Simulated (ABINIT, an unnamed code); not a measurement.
**GaN (F-43m): elastic constants by linear response**

How stiff is GaN (F-43m), and how do its ions respond?

Program: ABINIT 10.8.3. Level of theory: DFT LDA, scalar-relativistic, plane waves, PseudoDojo norm-conserving pseudopotentials. Results are calculated unless marked as measured.

This is a report of a sequence of runs, with most program output left out.

### Step 1. Set-up

The structure is cubic, space group F-43m (No. 216). Conventional cell: a = 4.507 Å, b = 4.507 Å, c = 4.507 Å, α = 90.00°, β = 90.00°, γ = 90.00°. Ga has 4 N at 1.95 Å nearest. Nearest to N lie 4 Ga at 1.95 Å. Farther neighbours and most contacts between anions are not listed.

### Step 2. A first look

A first run with smearing and empty bands tells whether the crystal has a gap, which decides between fixed occupations and smearing later on.

probe.abi

```
# ground state
tolvrs 1.0d-08
prtden 1
prtwf 1

# basis, mesh and filling
ecut 51.0
ecutsm 3.0
ngkpt 8 8 8
nshiftk 1
shiftk 0.0 0.0 0.0
istwfk *1
occopt 7
tsmear 0.005
nband 15
nstep 100
diemac 9.0
prtebands 0
prtgsr 0
useylm 1

# cell and atoms
acell 6.022427005 6.022427005 6.022427005
rprim 
    -0.7071067812 0.0 0.7071067812
    0.0 0.7071067812 0.7071067812
    -0.7071067812 0.7071067812 0.0
ntypat 2
znucl 31 7
natom 2
typat 1 2
xred 
    0.0 0.0 0.0
    0.75 0.75 0.75
pp_dirpath "./pseudo"
pseudos "Ga.upf, N.upf"
```

Launch:

```bash
$ OMP_NUM_THREADS=1 mpirun -n 4 abinit probe.abi > probe.log
```

This step gave:

```yaml
volume_per_atom: 11.44 Å³
pressure: -6.753 GPa
gap_on_the_k_mesh: 1.770 eV
```

A gap of 1.8 eV opens on this mesh, so the crystal is taken as an insulator.

### Step 3. Relaxation

The harmonic expansion needs vanishing forces, and a free crystal bears no stress, so cell and atoms are brought to rest. Stress is more sensitive to the basis than forces are: the last 3 Ha under the cutoff are smoothed with ecutsm.

relax.abi

```
# relaxation
ionmov 2
optcell 2
dilatmx 1.08
ntime 40
tolmxf 1.0d-05
tolvrs 1.0d-14
prtwf 0
prtden 0
chksymtnons 0

# basis, mesh and filling
ecut 51.0
ecutsm 3.0
ngkpt 10 10 10
nshiftk 1
shiftk 0.0 0.0 0.0
istwfk *1
occopt 1
nband 9
nstep 100
diemac 9.0
prtebands 0
prtgsr 0
useylm 1

# cell and atoms
acell 6.022427005 6.022427005 6.022427005
rprim 
    -0.7071067812 0.0 0.7071067812
    0.0 0.7071067812 0.7071067812
    -0.7071067812 0.7071067812 0.0
ntypat 2
znucl 31 7
natom 2
typat 1 2
xred 
    0.0 0.0 0.0
    0.75 0.75 0.75
pp_dirpath "./pseudo"
pseudos "Ga.upf, N.upf"
```

Launch:

```bash
$ OMP_NUM_THREADS=1 mpirun -n 4 abinit relax.abi > relax.log
```

Step by step:

```tsv
step	energy less that of the first step (eV)	largest force (eV/Å)	volume (Å³)
1	0.0000	0.0000	22.89
2	-0.0144	0.0000	22.42
3	-0.0176	0.0000	22.06
4	-0.0176	0.0000	22.08
5	-0.0176	0.0000	22.08
```

```tsv
conventional cell, symmetrised	before	after	change
a (Å)	4.507	4.453	-1.2 %
b (Å)	4.507	4.453	-1.2 %
c (Å)	4.507	4.453	-1.2 %
volume (Å³/atom)	11.44	11.04	-3.5 %
```

The relaxed structure:

```xyz
2
Lattice="-2.2266 0.0000 2.2266 0.0000 2.2266 2.2266 -2.2266 2.2266 0.0000" Properties=species:S:1:pos:R:3 pbc="T T T"
Ga    0.0000    0.0000    0.0000
N    -3.3399    3.3399    3.3399
```

Read from the output:

```
volume per atom : 11.04 Å³
pressure        : -3.35e-6 GPa
```

The volume changes by -3.5 % in this run and stands -3.5 % from the first cell.

### Step 4. Ground state

First-order wavefunctions inherit every error of the ground state, hence the very tight tolvrs. The mesh is shifted off Γ, since shifted meshes converge sums over the zone faster. ecutsm smooths the kinetic energy at the cutoff, which the strain response needs since the basis changes with the cell.

gs.abi

```
# ground state
tolvrs 1.0d-16
prtden 1
prtwf 1

# basis, mesh and filling
ecut 51.0
ecutsm 3.0
ngkpt 8 8 8
nshiftk 4
shiftk 
    0.5 0.5 0.5
    0.5 0.0 0.0
    0.0 0.5 0.0
    0.0 0.0 0.5
istwfk *1
occopt 1
nband 9
nstep 100
diemac 9.0
prtebands 0
prtgsr 0
useylm 1

# cell and atoms
acell 5.950576444 5.950576444 5.950576444
rprim 
    -0.7071067812 0.0 0.7071067812
    0.0 0.7071067812 0.7071067812
    -0.7071067812 0.7071067812 0.0
ntypat 2
znucl 31 7
natom 2
typat 1 2
xred 
    0.0 0.0 0.0
    0.75 0.75 0.75
pp_dirpath "./pseudo"
pseudos "Ga.upf, N.upf"
```

Launch:

```bash
$ OMP_NUM_THREADS=1 mpirun -n 4 abinit gs.abi > gs.log
```

This step gave:

* pressure: 0.002901 GPa

The cell stands at 0.0029 GPa, close enough for phonons.

### Step 5. Empty bands

Empty bands on the ground state's density check that the gap assumed so far is there in this cell.

gap.abi

```
# empty bands on the ground state's density
iscf -2
getden_filepath "gso_DEN"
tolwfr 1.0d-12
nbdbuf 2
prtwf 0

# basis, mesh and filling
ecut 51.0
ecutsm 3.0
ngkpt 12 12 12
nshiftk 1
shiftk 0.0 0.0 0.0
istwfk *1
occopt 1
nband 13
nstep 100
diemac 9.0
prtebands 0
prtgsr 0
useylm 1

# cell and atoms
acell 5.950576444 5.950576444 5.950576444
rprim 
    -0.7071067812 0.0 0.7071067812
    0.0 0.7071067812 0.7071067812
    -0.7071067812 0.7071067812 0.0
ntypat 2
znucl 31 7
natom 2
typat 1 2
xred 
    0.0 0.0 0.0
    0.75 0.75 0.75
pp_dirpath "./pseudo"
pseudos "Ga.upf, N.upf"
```

Launch:

```bash
$ OMP_NUM_THREADS=1 mpirun -n 4 abinit gap.abi > gap.log
```

This step gave:

```
gap on the k-mesh : 2.008 eV
```

In this cell the gap on the mesh is 2.0 eV, direct, so fixed occupations hold.

### Step 6. Zone-centre response

The derivative of the wavefunctions by k comes first, since the response to a field is built on it; then the field and the displacements that symmetry doesn't supply are solved at q = 0. Strain perturbations add the elastic and piezoelectric tensors.

It reads the wavefunctions written in step 4.

dfpt_gamma.abi

```
ndtset 2

# common to the responses
getwfk_filepath "gso_WFK"
kptopt 2
nqpt 1
qpt 0.0 0.0 0.0
asr 0
chneut 0

# d/dk
rfelfd1 2
rfdir1 1 1 1
iscf1 -3
tolwfr1 1.0d-20

# displacements, field, strain
rfphon2 1
rfatpol2 1 2
rfdir2 1 1 1
rfelfd2 3
getddk2 1
rfstrs2 3
tolvrs2 1.0d-10
prtwf2 0

# basis, mesh and filling
ecut 51.0
ecutsm 3.0
ngkpt 8 8 8
nshiftk 4
shiftk 
    0.5 0.5 0.5
    0.5 0.0 0.0
    0.0 0.5 0.0
    0.0 0.0 0.5
istwfk *1
occopt 1
nband 9
nstep 100
diemac 9.0
prtebands 0
prtgsr 0
useylm 1

# cell and atoms
acell 5.950576444 5.950576444 5.950576444
rprim 
    -0.7071067812 0.0 0.7071067812
    0.0 0.7071067812 0.7071067812
    -0.7071067812 0.7071067812 0.0
ntypat 2
znucl 31 7
natom 2
typat 1 2
xred 
    0.0 0.0 0.0
    0.75 0.75 0.75
pp_dirpath "./pseudo"
pseudos "Ga.upf, N.upf"
```

Launch:

```bash
$ OMP_NUM_THREADS=1 mpirun -n 4 abinit dfpt_gamma.abi > dfpt_gamma.log
```

Numbers from this step:

```yaml
miss_of_the_charge_sum_rule: 1.21e-4 e
largest_acoustic_frequency_at_the_zone_centre_before_the_sum_rule: 1.22 cm⁻¹
highest_optical_zone_centre_mode_no_lo_to_term: 553.7 cm⁻¹
lowest_optical_zone_centre_mode: 553.7 cm⁻¹
mean_high_frequency_dielectric_constant: 5.754
largest_born_charge_in_size_third_of_the_trace: 2.646 e
```

Born charge (rows field, columns displacement), before the sum rule (e), principal values of the symmetric part by kind of site:

```tsv
atom	atoms with these values	low	middle	high	mean
Ga1	1	2.65	2.65	2.65	2.65
N2	1	-2.65	-2.65	-2.65	-2.65
```

In full for N2:

```
-2.65  0.00  0.00
 0.00 -2.65  0.00
 0.00  0.00 -2.65
```

High-frequency dielectric tensor:

```
5.75 0.00 0.00
0.00 5.75 0.00
0.00 0.00 5.75
```

The acoustic modes at Γ come out as far as 1.2 cm⁻¹ from zero, where they should vanish, a small numerical error; the Born charges miss their sum rule by 1.2e-4 e, which is good.

### Step 7. Zone-centre analysis

anaddb reads the merged derivatives, imposes the acoustic sum rule and charge neutrality, and adds the LO-TO term along chosen directions. Relaxed-ion constants follow from the clamped ones, the internal strain and the force constants.

anaddb.abi

```
ddb_filepath "gamma_DDB"
output_file "anaddb.abo"
outdata_prefix "anaddb"
asr 1
chneut 1
enunit 2
eivec 1
nph1l 1
qph1l 0.0 0.0 0.0 1.0
dieflag 3
nph2l 3
qph2l 
    1.0 0.0 0.0 0.0
    0.0 0.0 1.0 0.0
    1.0 1.0 1.0 0.0
elaflag 3
instrflag 1
piezoflag 3
```

mrgddb.in

```
gamma_DDB
merged
2
dfpt_gammao_DS2_DDB
gso_DDB
```

Launch:

```bash
$ mrgddb < mrgddb.in > mrgddb.log
$ OMP_NUM_THREADS=1 anaddb anaddb.abi > anaddb.log
```

Numbers from this step:

```yaml
mean_static_dielectric_constant: 10.12
highest_mode_moved_by_the_lo_to_term: 734.1 cm⁻¹
```

No LO-TO term; unit eigenvectors of the mass-weighted matrix, from anaddb's displacements. Modes at Γ, with each element's share of the kinetic energy:

```tsv
mode	frequency (cm⁻¹)	symmetry	Ga %	N %
1	0.0	acoustic	83	17
2	0.0	acoustic	83	17
3	0.0	acoustic	83	17
4	553.7	T2	17	83
5	553.7	T2	17	83
6	553.7	T2	17	83
```

Displacements in mode 4 (553.7 cm⁻¹), the largest set to 1:
```
Ga1  0.00  0.00 -0.20
N2   0.00  0.00  1.00
```

Trace of the oscillator strength, degenerate modes summed. Lines of the infrared spectrum (strongest = 100):

```tsv
position (cm⁻¹)	lines merged	IR intensity, relative
554	3	100
```

Static dielectric tensor (ions relaxed, fixed cell):

```
10.12  0.00  0.00
 0.00 10.12  0.00
 0.00  0.00 10.12
```

C, clamped ions (GPa):

```
289.8 159.1 159.1   0.0   0.0   0.0
159.1 289.8 159.1   0.0   0.0   0.0
159.1 159.1 289.8   0.0   0.0   0.0
  0.0   0.0   0.0 205.9   0.0   0.0
  0.0   0.0   0.0   0.0 205.9   0.0
  0.0   0.0   0.0   0.0   0.0 205.9
```

C, relaxed ions (GPa):

```
289.8 159.1 159.1   0.0   0.0   0.0
159.1 289.8 159.1   0.0   0.0   0.0
159.1 159.1 289.8   0.0   0.0   0.0
  0.0   0.0   0.0 160.7   0.0   0.0
  0.0   0.0   0.0   0.0 160.7   0.0
  0.0   0.0   0.0   0.0   0.0 160.7
```

Piezoelectric e, clamped ions (C/m²). Tensor:

```tsv
field along	xx	yy	zz	yz	xz	xy
x	0	0	0	-0.9147	0	0
y	0	0	0	0	-0.9147	0
z	0	0	0	0	0	-0.9147
```

Piezoelectric e, relaxed ions (C/m²). Tensor:

```tsv
field along	xx	yy	zz	yz	xz	xy
x	0	0	0	0.406	0	0
y	0	0	0	0	0.406	0
z	0	0	0	0	0	0.406
```

The rule moves no optical mode by more than 0.1 cm⁻¹.

### Step 8. Sum rules set otherwise (asr 0)

Without the rule the raw error of the acoustic modes shows.

Changes to anaddb.abi since step 7:

```diff
@@ -3,4 +3,4 @@
 outdata_prefix "anaddb"
-asr 1
-chneut 1
+asr 0
+chneut 0
 enunit 2
```

mrgddb.in is that of step 7.

Zone-centre frequencies as printed; negative means imaginary. Modes:

```tsv
mode	frequency (cm⁻¹)
1	1.22
2	1.22
3	1.22
4	553.7
5	553.7
6	553.7
```

### Step 9. Finite strains in the unnamed code

Finite strains of the cell give the same constants by another road.

This step: DFT LDA, scalar-relativistic, plane waves, PseudoDojo norm-conserving pseudopotentials (unnamed code).

input.yaml

```yaml
crystal:
  lattice:
    - [-2.2266152226, 0.0, 2.2266152226]
    - [0.0, 2.2266152226, 2.2266152226]
    - [-2.2266152226, 2.2266152226, 0.0]
  atoms:
    - { symbol: Ga, position: [0.0, 0.0, 0.0] }
    - { symbol: "N", position: [0.75, 0.75, 0.75] }
kpoints:
  mp_grid: { grid: [12, 12, 12] }
hamiltonian:
  xc: lda
  pseudopotentials: { kind: nc, accuracy: standard }
scf:
  occupations: { method: fixed }
output:
  forces: true
  stress: true
  eigenvalues: true
basis:
  ecutwfc: 1387.781
elastic:
  mode: relaxed_ion
```

Launch:

```bash
$ dft run input.yaml --threads 4 --pin off --max-ram 16384MiB --backend cpu --events-out ev --progress --plain --runs-dir out
```

Elapsed: 89 s, on 4 threads; peak memory 0.68 GiB; 5.8 min of CPU time.

Numbers from this step:

| Quantity | Value |
| --- | --- |
| pressure | 0.001243 GPa |

The Voigt bulk modulus by finite strains is 202.7 GPa.

### Step 10. Side by side

The two runs side by side. Further quantities:

```tsv
quantity	ABINIT	unnamed code
C11 (GPa)	289.8	289.8
C12 (GPa)	159.1	159.1
C13 (GPa)	159.1	159.1
C22 (GPa)	289.8	289.8
C23 (GPa)	159.1	159.1
C33 (GPa)	289.8	289.8
C44 (GPa)	160.7	160.7
C55 (GPa)	160.7	160.7
C66 (GPa)	160.7	160.7
```

### Step 11. Outcome

```
space group after relaxation                                           : F-43m
volume per atom                                                        : 11.0 Å³
highest optical zone-centre mode (no LO-TO term)                       : 553.7 cm⁻¹
highest mode moved by the LO-TO term                                   : 734.1 cm⁻¹
mean high-frequency dielectric constant                                : 5.75
largest Born charge in size (third of the trace)                       : 2.65 e
mean static dielectric constant                                        : 10.1
C11, C33, C44, C12 (relaxed ions)                                      : 289.8, 289.8, 160.7, 159.1 GPa
imaginary optical modes at the zone centre (no q mesh in this session) : none
```

What this shows: GaN (F-43m) has a bulk modulus of 202.6 GPa (Voigt mean, relaxed ions). Its largest piezoelectric constant is 0.41 C/m² in size. At the LDA level the optical modes of GaN (F-43m) at the zone centre (no LO-TO term) lie at 554 cm⁻¹. Along the directions run, the highest mode that the macroscopic field moves lies at 734 cm⁻¹. Lattice motion raises the mean dielectric constant from 5.754 to 10.12. Letting the ions relax under strain lowers the stiffness by up to 45 GPa. Strain response and finite strains agree within 0.0 % of the largest constant. The Born charge of N is -2.645 e against a formal charge of -3, somewhat under it. The Lyddane-Sachs-Teller relation holds: (ωLO/ωTO)² is 1.76 and ε₀/ε∞ is 1.76. These are harmonic frequencies at zero temperature: anharmonic shifts and linewidths and thermal expansion are left out. The structure comes from a database and need not be the phase that is stable at ambient conditions.

[Host names and launcher messages were left out of these logs when they were recorded.]

[Logs are printed without paths, hosts, clocks, repeated set-up lines and the standing remarks that a program may print on its own settings, such as how far it seeks lower states.]

[Hosts, paths, dates, database ids (printed as entryN), source tags and the programs' standing remarks are cut or masked in the printed files.]
